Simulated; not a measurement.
# Charge state −1 of V_F (site 2) in SnF4 (I4/mmm), part 2 of 3

Wanted: the geometry of V_F (site 2) at charge −1 in SnF4 (I4/mmm), and the states that it brings. We take a cell of 40 host atoms with 1 F taken out.

Plane-wave PAW DFT, LDA and PBE0 form with 0.391 exact exchange; relaxation and single points of a defect supercell at fixed charge in a uniform background.

So far: Starting point; The atoms on their starting sites, LDA.

### 3. Relaxation

Level of this step: plane-wave PAW DFT, LDA; relaxation of all atoms of a supercell at fixed charge in a uniform background.

Random displacements of about 0.05 Å break the site symmetry at the start, so that the relaxation can reach a distorted minimum if there is one.

qm1.relax/input.yaml

```yaml
crystal:
  lattice:
    - [-2.02066583, 2.02066583, 3.78527086]
    - [2.02066583, -2.02066583, 3.78527086]
    - [2.02066583, 2.02066583, -3.78527086]
  atoms:
    - { symbol: Sn, position: [0.0, 0.0, 0.0] }
    - { symbol: F, position: [0.75136, 0.75136, 0.0] }
    - { symbol: F, position: [0.5, 0.0, 0.5] }
    - { symbol: F, position: [0.0, 0.5, 0.5] }
    - { symbol: F, position: [0.24864, 0.24864, 0.0] }
  supercell: [2, 2, 2]
  defects: [{ vacancy: 12 }]
total_charge: -1
basis:
  ecutwfc: 420
  xc_grid: 2
hamiltonian:
  xc: lda
kpoints:
  mp_grid: { grid: [1, 1, 1] }
scf:
  occupations: { method: fixed }
  max_iter: 60
output:
  forces: true
  charged_corrections:
    epsilon: 2.56
    static_epsilon: [12.48, 12.48, 4.33]
    defect_position: [0.25, 0.5, 0.25]
relax:
  f_tol: 0.02
  max_steps: 60
  random_displacement: { amplitude: 0.05, seed: 11 }
checkpoint:
  write: "../qm1.relax.run"
  compress: false
  write_wavefunctions: true
  write_every: 100000
```

The run is started by

```console
dft run input.yaml --threads 4 --pin off --max-ram 9420MiB --backend cpu --events-out ev --progress --plain --runs-dir out
```

Numbers of over 12 decimals in the logs are rounded to 6 here.

Output:

```text
[...]
Crystal: 39 atoms, lattice volume = 494.579 Å³
Basis set: ecut = 420 eV, 9669 PW (Γ), exchange–correlation on 128×128×128 points (8 copies of the dense FFT grid, shifted against one another)
Bands: 204, of which v1, the nominal top of the filled ones, is band 165 counted from 1 (164 counted from 0)
Symmetry: 1 space group operations
k-points: 1
[...]
SCF iter   1: F=—  HF=-71641.029135 eV  |F-HF|=—  |Δ(HF+E_count)|=         —  Δρ=3.28e-2  dr2=4.52e0  ethr=1.77e-3  ⟨swp⟩=4.0  Hψ=734  notcnv=0  defer=37
[...]
SCF iter   8: F=-71639.640268 eV  HF=-71639.640269 eV  |F-HF|=1.04e-6  |Δ(HF+E_count)|=   4.08e-6  Δρ=2.38e-5  dr2=2.35e-6  ethr=3.03e-9  ⟨swp⟩=5.0  Hψ=693  notcnv=0
SCF 1 converged in 8 iterations: F = -71639.640268 eV  dr2 = 2.35e-6
[...]
relax step   1: F+E_penalty+E_count = -71639.64026835 eV  Δ(F+E_penalty+E_count) = +0.000e0 eV  max|allowed force component| = 3.964e0 eV/Å  Δτ_max = 0.0000 Å  (8 SCF iters, dr2 threshold 1.00e-5 eV, accepted)
[...]
relax step   2: F+E_penalty+E_count = -71640.30364269 eV  Δ(F+E_penalty+E_count) = -6.634e-1 eV  max|allowed force component| = 1.190e0 eV/Å  Δτ_max = 0.1041 Å  (6 SCF iters, dr2 threshold 1.00e-4 eV, accepted)
relax step   3: F+E_penalty+E_count = -71640.45156385 eV  Δ(F+E_penalty+E_count) = -1.479e-1 eV  max|allowed force component| = 3.455e-1 eV/Å  Δτ_max = 0.2000 Å  (7 SCF iters, dr2 threshold 8.86e-5 eV, accepted)
relax step   4: F+E_penalty+E_count = -71640.53315923 eV  Δ(F+E_penalty+E_count) = -8.160e-2 eV  max|allowed force component| = 2.951e-1 eV/Å  Δτ_max = 0.2000 Å  (7 SCF iters, dr2 threshold 1.01e-5 eV, accepted)
relax step   5: F+E_penalty+E_count = -71640.54637624 eV  Δ(F+E_penalty+E_count) = -1.322e-2 eV  max|allowed force component| = 4.763e-1 eV/Å  Δτ_max = 0.1954 Å  (7 SCF iters, dr2 threshold 7.34e-6 eV, accepted)
relax step   6: F+E_penalty+E_count = -71640.43001425 eV  Δ(F+E_penalty+E_count) = +1.164e-1 eV  max|allowed force component| = 4.163e-1 eV/Å  Δτ_max = 0.2000 Å  (7 SCF iters, dr2 threshold 1.00e-4 eV, rejected (line search))
relax step   7: F+E_penalty+E_count = -71640.57878056 eV  Δ(F+E_penalty+E_count) = -3.240e-2 eV  max|allowed force component| = 1.101e-1 eV/Å  Δτ_max = 0.0542 Å  (10 SCF iters, accepted)
relax step   8: F+E_penalty+E_count = -71640.58228179 eV  Δ(F+E_penalty+E_count) = -3.501e-3 eV  max|allowed force component| = 7.132e-2 eV/Å  Δτ_max = 0.0299 Å  (7 SCF iters, dr2 threshold 7.58e-7 eV, accepted)
relax step   9: F+E_penalty+E_count = -71640.58396558 eV  Δ(F+E_penalty+E_count) = -1.684e-3 eV  max|allowed force component| = 7.874e-2 eV/Å  Δτ_max = 0.0221 Å  (7 SCF iters, accepted)
relax step  10: F+E_penalty+E_count = -71640.58493815 eV  Δ(F+E_penalty+E_count) = -9.726e-4 eV  max|allowed force component| = 2.410e-2 eV/Å  Δτ_max = 0.0068 Å  (5 SCF iters, dr2 threshold 2.60e-6 eV, accepted)
[...]
relax step  11: F+E_penalty+E_count = -71640.58511647 eV  Δ(F+E_penalty+E_count) = -1.783e-4 eV  max|allowed force component| = 5.587e-3 eV/Å  Δτ_max = 0.0040 Å  (6 SCF iters, accepted)
NSCF: frozen V_eff on 1 k-points
the band table was solved once a step of the walk had ended and its energy, with any forces and stress, was formed, with the checks that follow a solve (907 applications of the Hamiltonian). They found nothing against the state; [...]
SCF converged after 6 iterations
Free energy (F): -71640.585116 eV
[...]
Internal energy: -71640.585116 eV  (E = F + TS)
E sigma→0 (E₀):  -71640.585116 eV
Fermi energy:    5.099450 eV
[...]
--- Forces (eV/Å), atoms counted from 1 ---
  atom   1  Sn    -0.00291201     0.00036221    -0.00334617
  atom   2  F      0.00245164    -0.00053554     0.00332940
  atom   3  F      0.00276491     0.00290436    -0.00038841
  atom   4  F      0.00030762    -0.00121394     0.00212644
  atom   5  F      0.00286401    -0.00153246    -0.00265697
  atom   6  Sn     0.00139505    -0.00536266     0.00156220
  atom   7  F     -0.00011674    -0.00054959     0.00332152
  atom   8  F     -0.00162303     0.00000065     0.00051531
  atom   9  F     -0.00073439     0.00346656    -0.00014648
  atom  10  F      0.00063613     0.00148630    -0.00011951
  atom  11  Sn    -0.00124156     0.00558816     0.00107415
  atom  12  F      0.00129606     0.00183376    -0.00044663
  atom  13  F      0.00256805     0.00328661    -0.00011510
  atom  14  F     -0.00095124    -0.00308380     0.00106557
  atom  15  Sn     0.00094445     0.00013095    -0.00301674
  atom  16  F     -0.00224928    -0.00198812     0.00239646
  atom  17  F     -0.00115206     0.00230492    -0.00070548
  atom  18  F      0.00007182    -0.00125371     0.00005478
  atom  19  F     -0.00337259    -0.00178616    -0.00174074
  atom  20  Sn     0.00269460    -0.00349752     0.00199774
  atom  21  F     -0.00085702    -0.00152038    -0.00211611
  atom  22  F     -0.00071652     0.00055547    -0.00064301
  atom  23  F      0.00037004    -0.00136774     0.00024412
  atom  24  F      0.00112139     0.00052679    -0.00081300
[...]
atom  32  F      0.00242772     0.00266806    -0.00012127
  atom  33  F     -0.00005415    -0.00181671    -0.00074475
  atom  34  F      0.00149802    -0.00152170     0.00070316
  atom  35  Sn    -0.00209918    -0.00437649    -0.00398253
  atom  36  F      0.00081347     0.00112231    -0.00107248
  atom  37  F     -0.00068790     0.00520179     0.00161572
  atom  38  F     -0.00143857    -0.00041258    -0.00009441
  atom  39  F     -0.00086224     0.00305896    -0.00003541
  max |Σ_I F_I| component: 4.51e-5 eV/Å
--- Charged-cell corrections in eV (Makov–Payne, q = -1.000 e, ε = [12.480, 12.480, 4.330]) ---
[...]
E_corr1          = +0.270881  (monopole, q²α_M/2ε̄L, of the cell on which ε is isotropic)
  F Makov-Payne    = -71640.314236  (F + E_corr1; no measured alignment; for a localised charge, not one spread in a band: unchecked)
[...]
--- Band table (eV) ---
[...]
--- Relaxed structure (11 steps of the walk, 10 accepted, 0 SCFs on fresh bases) ---
  F+E_penalty+E_count = -71640.58511647 eV   max|allowed force component| = 5.587e-3 eV/Å
  atoms:
    - { symbol: Sn, position: [0.011872, 0.001576, 0.008739] }
    - { symbol: F, position: [0.376790, 0.385869, 0.017157] }
    - { symbol: F, position: [0.260388, -0.002150, 0.255676] }
    - { symbol: F, position: [-0.002601, 0.245203, 0.249782] }
    - { symbol: F, position: [0.132104, 0.141298, 0.017367] }
    - { symbol: Sn, position: [-0.001557, -0.001113, 0.496555] }
    - { symbol: F, position: [0.369713, 0.374322, 0.492698] }
    - { symbol: F, position: [0.247501, -0.000783, 0.746002] }
    - { symbol: F, position: [0.001040, 0.250754, 0.751037] }
    - { symbol: F, position: [0.131740, 0.124148, 0.504630] }
    - { symbol: Sn, position: [-0.051526, 0.498898, -0.053382] }
    - { symbol: F, position: [0.370478, 0.872954, -0.005431] }
    - { symbol: F, position: [0.001149, 0.747058, 0.247453] }
    - { symbol: F, position: [0.128912, 0.620485, 0.005767] }
    - { symbol: Sn, position: [0.011920, 0.500762, 0.507980] }
    - { symbol: F, position: [0.376831, 0.857182, 0.488475] }
    - { symbol: F, position: [0.260401, 0.501903, 0.759817] }
    - { symbol: F, position: [0.008834, 0.753693, 0.752727] }
    - { symbol: F, position: [0.132120, 0.612257, 0.488368] }
    - { symbol: Sn, position: [0.498763, -0.001028, -0.003010] }
    - { symbol: F, position: [0.885877, 0.377584, 0.005618] }
    - { symbol: F, position: [0.750928, -0.000895, 0.249228] }
    - { symbol: F, position: [0.501363, 0.244451, 0.245098] }
    - { symbol: F, position: [0.622426, 0.124873, -0.005336] }
    - { symbol: Sn, position: [0.507932, -0.003149, 0.507936] }
    - { symbol: F, position: [0.891432, 0.379781, 0.517187] }
    - { symbol: F, position: [0.758631, 9.22426209417721e-5, 0.759689] }
    - { symbol: F, position: [0.499923, 0.244745, 0.752799] }
    - { symbol: F, position: [0.638131, 0.126445, 0.517067] }
    - { symbol: Sn, position: [0.507985, 0.497657, 0.008814] }
    - { symbol: F, position: [0.891422, 0.871762, 0.009144] }
    - { symbol: F, position: [0.758652, 0.496157, 0.255824] }
    - { symbol: F, position: [0.505337, 0.753096, 0.249859] }
    - { symbol: F, position: [0.638138, 0.618577, 0.009235] }
    - { symbol: Sn, position: [0.423684, 0.498932, 0.421978] }
    - { symbol: F, position: [0.881272, 0.873670, 0.504644] }
    - { symbol: F, position: [0.712174, 0.499120, 0.710600] }
    - { symbol: F, position: [0.501233, 0.753510, 0.754000] }
    - { symbol: F, position: [0.618780, 0.623661, 0.492467] }
```

It took 26 s on 4 threads of Arm Neoverse V1, shared host; peak memory 0.65 GiB; 94 s of CPU time.

Step by step:

| step | energy less that of the first step (eV) | largest force component (eV/Å) |
| --- | --- | --- |
| 1 | 0.0000 | 3.9638 |
| 2 | -0.6634 | 1.1903 |
| 3 | -0.8113 | 0.3455 |
| 4 | -0.8929 | 0.2951 |
| 5 | -0.9061 | 0.4763 |
| 6 | -0.7897 | 0.4163 |
| 7 | -0.9385 | 0.1101 |
| 8 | -0.9420 | 0.0713 |
| 9 | -0.9437 | 0.0787 |
| 10 | -0.9447 | 0.0241 |
| 11 | -0.9448 | 0.0056 |

Relaxation step 6 was tried and not accepted.

The atoms that moved most (Å, from the sites as typed, ahead of the random displacement, the mean shift of all atoms taken out):

| atom | dx | dy | dz | length |
| --- | --- | --- | --- | --- |
| Sn35 | -0.001 | -0.618 | -0.001 | 0.618 |
| Sn11 | -0.001 | -0.419 | 0.000 | 0.419 |
| F37 | 0.001 | -0.308 | 0.000 | 0.308 |
| F5 | 0.118 | 0.034 | 0.050 | 0.133 |
| F19 | -0.117 | 0.034 | 0.050 | 0.131 |
| F2 | 0.117 | 0.034 | -0.050 | 0.131 |
| F16 | -0.115 | 0.034 | -0.050 | 0.130 |
| F26 | 0.033 | 0.117 | 0.014 | 0.123 |

Final coordinates:

```xyz
39
Lattice="-4.0413 4.0413 7.5705 4.0413 -4.0413 7.5705 4.0413 4.0413 -7.5705" Properties=species:S:1:pos:R:3 pbc="T T T"
Sn   -0.0063    0.0769    0.0356
F     0.1060    0.0326    5.6439
F    -0.0277    2.0943    0.0194
F     2.0109    0.0080   -0.0544
F     0.1073    0.0330    1.9383
Sn    2.0085    2.0050   -3.7794
F     2.0098    1.9725    1.9028
F     2.0114    4.0182   -3.7798
F     4.0444    2.0260   -3.7795
F     2.0087    2.0701   -1.8831
Sn    2.0087   -2.4402    3.7910
F     2.0087   -2.0526    9.4546
F     4.0145   -2.0144    3.7910
F     2.0099   -1.9633    5.6297
Sn    4.0285    0.0773    0.0356
F     3.9153    0.0328    5.6441
F     4.0467    2.0947    0.0188
F     6.0522    0.0318    0.0742
F     3.9141    0.0333    1.9381
Sn   -2.0320    2.0077    3.7909
F    -2.0315    2.0769    9.5226
F    -2.0311    4.0456    3.7914
F    -0.0477    2.0288    3.7907
F    -2.0323    1.9892    5.6979
Sn   -0.0127    4.1182   -0.0239
F     0.0224    4.1579    5.7084
F     0.0046    6.1357   -0.0073
F     2.0111    4.0736   -0.0616
F     0.0217    4.1575    1.8738
Sn   -0.0061    0.0774    7.5465
F    -0.0425    0.1164   13.2790
F    -0.0270    2.0947    7.5629
F     2.0110    0.0085    7.6355
F    -0.0417    0.1164    9.4441
Sn    2.0095    1.4013    3.7901
F     2.0087    2.0702    9.4654
F     2.0107    3.7328    3.7905
F     4.0667    2.0276    3.7909
F     2.0099    1.9705    5.6777
```

The largest force component ends at 0.0056 eV/Å, within the tolerance of 0.02 eV/Å. The energy fell by 0.94 eV, counted from the randomly displaced start.

The atoms nearest to the centre after the run:

| atom | distance (Å) |
| --- | --- |
| Sn35 | 1.401 |
| Sn11 | 2.440 |
| F19 | 2.645 |
| F16 | 2.654 |
| F5 | 2.660 |
| F2 | 2.669 |
| F21 | 2.687 |
| F14 | 2.694 |
| F7 | 2.727 |
| F39 | 2.732 |

### 4. Levels and charges at this geometry

The energy is taken again at one point at (¼, ¼, ¼), on the same structure. This run also reports how far each state near the gap is spread.

The sampling is now one point at (¼, ¼, ¼).

qm1.quarter/input.yaml

```yaml
crystal:
  checkpoint: "../qm1.relax.run"
  host: checkpoint
total_charge: -1
basis:
  ecutwfc: 420
  xc_grid: 2
hamiltonian:
  xc: lda
kpoints:
  mp_grid: { grid: [1, 1, 1], shift: [0.25, 0.25, 0.25] }
scf:
  occupations: { method: fixed }
  max_iter: 60
output:
  forces: true
  charged_corrections:
    epsilon: 2.56
    static_epsilon: [12.48, 12.48, 4.33]
    defect_position: [0.25, 0.5, 0.25]
  eigenvalues: true
  eigenstates: { localisation: true }
  populations: true
checkpoint:
  write: "../qm1.quarter.run"
  compress: false
  write_wavefunctions: false
  write_every: 100000
```

Output:

```text
[...]
crystal.checkpoint: the structure is that of <dir>, a `relax` run, at its step 11: its result, under lda at a charge of -1 e; 39 atoms read, 0 with a starting moment; no density is read with it (checkpoint.read); crystal.structure_sha256 for this input is
[...]
Crystal: 39 atoms, lattice volume = 494.579 Å³
Basis set: ecut = 420 eV, 9669 PW (Γ), exchange–correlation on 128×128×128 points (8 copies of the dense FFT grid, shifted against one another)
Bands: 204, of which v1, the nominal top of the filled ones, is band 165 counted from 1 (164 counted from 0)
Symmetry: 1 space group operations
[...]
k-points: 1
[...]
SCF iter   1: F=—  HF=-71641.445071 eV  |F-HF|=—  |Δ(HF+E_count)|=         —  Δρ=3.47e-2  dr2=6.14e0  ethr=1.77e-3  ⟨swp⟩=4.0  Hψ=741  notcnv=0  defer=34
[...]
[... 2 atoms left out ...]
  atom  19  F      0.28592361    -0.06573470    -0.66773596
  [... 1 atom left out ...]
  atom  21  F     -0.00078502    -0.21179558    -0.19933717
  [... 13 atoms left out ...]
  atom  35  Sn    -0.00229000    -2.23358539    -0.00349551
  [... 3 atoms left out ...]
  atom  39  F     -0.00067403     0.52744346     0.75173136
  max |Σ_I F_I| component: 1.81e-5 eV/Å
[...]
E_corr1          = +1.023071  (monopole, q²α_M/2εL)
[...]
--- Band table (eV) ---
[...]
--- Löwdin populations: 39 sites ---
  site symbol       q [e]
     0     Sn     12.0217
     1      F      7.4582
  [... 2 atoms left out ...]
     4      F      7.4581
  [... 1 atom left out ...]
     6      F      7.5392
  [... 3 atoms left out ...]
    10     Sn     12.1587
  [... 2 atoms left out ...]
    13      F      7.4763
  [... 1 atom left out ...]
    15      F      7.4582
  [... 2 atoms left out ...]
    18      F      7.4582
  [... 1 atom left out ...]
    20      F      7.4763
  [... 13 atoms left out ...]
    34     Sn     12.7967
  [... 3 atoms left out ...]
    38      F      7.5392
  spilling = 0.004432 (of n_electrons = 330.000000)
[key lines of the parts left out:]
SCF converged after 11 iterations
Free energy (F): -71639.292446 eV
Fermi energy:    6.408505 eV
```

The job ended after 8.8 s (4 threads; peak memory 0.83 GiB; 33 s of CPU time).

Under LDA at one point at (¼, ¼, ¼) the largest force component on this structure is 2.23 eV/Å, so it isn't at rest in these settings.

From eigenstates.tsv, first k-point; energies on the run's zero. The participation number counts the atoms that a state is spread over, of 39; bands count from 0.

| spin | band | energy (eV) | occupation | participation | largest share on | share |
| --- | --- | --- | --- | --- | --- | --- |
| both | 159 | 2.561 | 2.00 | 9.0 | F24 | 0.21 |
| both | 160 | 3.515 | 2.00 | 3.1 | F39 | 0.40 |
| both | 161 | 3.516 | 2.00 | 2.9 | F7 | 0.41 |
| both | 162 | 3.648 | 2.00 | 2.7 | F39 | 0.43 |
| both | 163 | 3.695 | 2.00 | 2.8 | F7 | 0.42 |
| both | 164 | 6.409 | 2.00 | 5.6 | Sn35 | 0.37 |
| both | 165 | 7.312 | 0.00 | 12.3 | Sn11 | 0.22 |
| both | 166 | 7.515 | 0.00 | 24.0 | Sn6 | 0.10 |
| both | 167 | 7.631 | 0.00 | 25.0 | Sn1 | 0.07 |
| both | 168 | 7.825 | 0.00 | 21.9 | Sn11 | 0.10 |
| both | 169 | 7.870 | 0.00 | 18.5 | Sn30 | 0.09 |

Under LDA at one point at (¼, ¼, ¼), the highest filled state is spread over 6 of 39 atoms, and the lowest empty one, 0.90 eV above it, is spread over 12 of 39 atoms.

Löwdin populations of the atoms near the centre, and their excess over far atoms of the same element, which can also hold differences between inequivalent host sites (the log counts sites from 0):

| atom | distance from the centre (Å) | electrons | excess |
| --- | --- | --- | --- |
| Sn35 | 1.40 | 12.797 | 0.773 |
| Sn11 | 2.44 | 12.159 | 0.135 |
| F19 | 2.65 | 7.458 | -0.005 |
| F16 | 2.65 | 7.458 | -0.005 |
| F5 | 2.66 | 7.458 | -0.005 |
| F2 | 2.67 | 7.458 | -0.005 |
| F21 | 2.69 | 7.476 | 0.013 |
| F14 | 2.69 | 7.476 | 0.013 |

### 5. Single point

Defect states can disperse in a cell of this size, so the energy is taken again at a 2×2×2 shifted mesh, on the relaxed structure.

The sampling is now a 2×2×2 shifted mesh.

qm1.mesh/input.yaml

```yaml
crystal:
  checkpoint: "../qm1.relax.run"
  host: checkpoint
total_charge: -1
basis:
  ecutwfc: 420
  xc_grid: 2
hamiltonian:
  xc: lda
kpoints:
  mp_grid: { grid: [2, 2, 2], shift: [0.5, 0.5, 0.5] }
scf:
  occupations: { method: fixed }
  max_iter: 60
output:
  forces: true
  charged_corrections:
    epsilon: 2.56
    static_epsilon: [12.48, 12.48, 4.33]
    defect_position: [0.25, 0.5, 0.25]
  eigenvalues: true
checkpoint:
  write: "../qm1.mesh.run"
  compress: false
  write_wavefunctions: false
  write_every: 100000
```

Output:

```text
[...]
Crystal: 39 atoms, lattice volume = 494.579 Å³
Basis set: ecut = 420 eV, 9669 PW (Γ), exchange–correlation on 128×128×128 points (8 copies of the dense FFT grid, shifted against one another)
Bands: 204, of which v1, the nominal top of the filled ones, is band 165 counted from 1 (164 counted from 0)
Symmetry: 1 space group operations
[...]
k-points: 4 of 8 (time reversal used)
[...]
SCF iter   1: F=—  HF=-71641.669230 eV  |F-HF|=—  |Δ(HF+E_count)|=         —  Δρ=3.44e-2  dr2=5.72e0  ethr=1.77e-3  ⟨swp⟩=4.0  Hψ=3110  notcnv=0  defer=143
[...]
SCF iter  11: F=-71639.841795 eV  HF=-71639.841795 eV  |F-HF|=8.44e-9  |Δ(HF+E_count)|=   1.04e-8  Δρ=2.07e-6  dr2=1.52e-8  ethr=3.03e-11  ⟨swp⟩=5.0  Hψ=2655  notcnv=0
SCF 1 converged in 11 iterations: F = -71639.841795 eV  dr2 = 1.52e-8
[...]
SCF converged after 11 iterations
Free energy (F): -71639.841795 eV
[...]
Internal energy: -71639.841795 eV  (E = F + TS)
E sigma→0 (E₀):  -71639.841795 eV
Fermi energy:    6.039267 eV
[...]
--- Forces (eV/Å), atoms counted from 1 ---
  atom   1  Sn     0.05986835    -0.00237343     0.13565915
  atom   2  F     -0.17448519    -0.04390287     0.36155175
  [... 2 atoms left out ...]
  atom   5  F     -0.17481667    -0.04525044    -0.36145792
  [... 1 atom left out ...]
  atom   7  F     -0.00005137     0.28885416    -0.42303710
  [... 3 atoms left out ...]
  atom  11  Sn    -0.00077627     0.46889656     0.00080670
  [... 2 atoms left out ...]
  atom  14  F     -0.00091684    -0.09735060     0.08719665
  [... 1 atom left out ...]
  atom  16  F      0.17442154    -0.04523541     0.35999257
  [... 2 atoms left out ...]
  atom  19  F      0.17404385    -0.04529129    -0.35996889
  [... 1 atom left out ...]
  atom  21  F     -0.00082786    -0.09579157    -0.08815446
  [... 13 atoms left out ...]
  atom  35  Sn    -0.00212689    -1.14216464    -0.00374129
  [... 3 atoms left out ...]
  atom  39  F     -0.00076037     0.29232359     0.42673711
  max |Σ_I F_I| component: 1.99e-5 eV/Å
[...]
E_corr1          = +1.023071  (monopole, q²α_M/2εL)
[...]
--- Band table (eV) ---
[...]
[... further k-points left out ...]
```

Run time: 29 s. Hardware: 4 threads; peak memory 2 GiB.

Under LDA at a 2×2×2 shifted mesh the largest force component on this structure is 1.14 eV/Å, so it isn't at rest in these settings. Filled and empty levels lie 0.64 eV apart.

(Continued in part 3 of 3.)

[Logs are printed without paths, hosts, clocks, repeated set-up lines and the standing remarks that a program may print on its own settings, such as how far it seeks lower states.]

[Hosts, paths, dates, database ids (printed as entryN), source tags and the programs' standing remarks are cut or masked in the printed files.]

[A defect's name tells the site on which it was built; relaxed atoms can leave that site.]

[For some hosts the program warned that the k-mesh of the response run may be too coarse for force constants and the static dielectric constant; such warnings are not shown here.]
